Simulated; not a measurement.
Records of electronic-structure calculations.

### hypothetical ScMn2Pb2: which magnetic order is lowest

Symmetry: I4/mmm, No. 139, tetragonal system. Conventional cell: a = 3.888 Å, b = 3.888 Å, c = 13.236 Å, α = 90.00°, β = 90.00°, γ = 90.00°. Nearest to Sc lie 8 Pb at 3.13 Å. Nearest to Mn lie 4 Pb at 2.66 Å and 4 Mn at 2.75 Å. Nearest to Pb lie 4 Mn at 2.66 Å and 1 Pb at 2.98 Å and 4 Sc at 3.13 Å. Farther neighbours are not listed.

```xyz
5
Lattice="-1.9438 1.9438 6.6182 1.9438 -1.9438 6.6182 1.9438 1.9438 -6.6182" Properties=species:S:1:pos:R:3 pbc="T T T"
Sc    0.0000    0.0000    0.0000
Mn    0.0000    1.9438    3.3091
Mn    1.9438    0.0000    3.3091
Pb    0.0000    0.0000    8.1094
Pb    0.0000    0.0000    5.1271
```

- method: PBEsol; plane-wave spin-polarised DFT, collinear, default PAW files, self-consistent single point (and 2 further levels or steps)
- program: unnamed code
- settings of one run: cutoff 420 eV, 16×16×16 k-mesh, Fermi-Dirac occupations, smearing width 0.05 eV, search for lower states off, start orbitals atoms
- cost: 7 runs, 52 min in all on 2 threads of Arm Neoverse V2, shared host (the runs of this entry)
- notes: The structure was built from a prototype and need not be the compound’s stable phase. The run is spin-polarised, with a total moment of 4.91 μB a cell. Functional: PBEsol. The program’s own search for lower states was off in the run that this rests on. The compound is invented; its stability against other structures was not tested.
- lowest state found: ferromagnetic (initial ferro ++)
- largest site moment in that state: 2.69 μB
- net moment a cell in that state: 4.91 μB
- next state: antiferromagnetic, 64.8 meV a magnetic atom higher

Of the runs that finished, the ferromagnetic state from the start «ferro ++» lies lowest, with moments up to 2.69 μB, 65 meV a magnetic atom below the next, an antiferromagnetic state. Not in the ranking, since the run did not finish: «antiferro q=(0,1/2,0) +−+−» and «antiferro q=(0,0,1/2) +−+−».

[Logs and program files are shortened in this print: banners, set-up blocks, solver, clock and traceback lines can be left out without a mark of their own.]

[Logs are printed without paths, hosts, clocks, repeated set-up lines and the standing remarks that a program may print on its own settings, such as how far it seeks lower states.]

[Hosts, paths, dates, database ids (printed as entryN), source tags and the programs' standing remarks are cut or masked in the printed files.]

[Where a cell is said to come from a database of computed structures, the database is the Materials Project.]
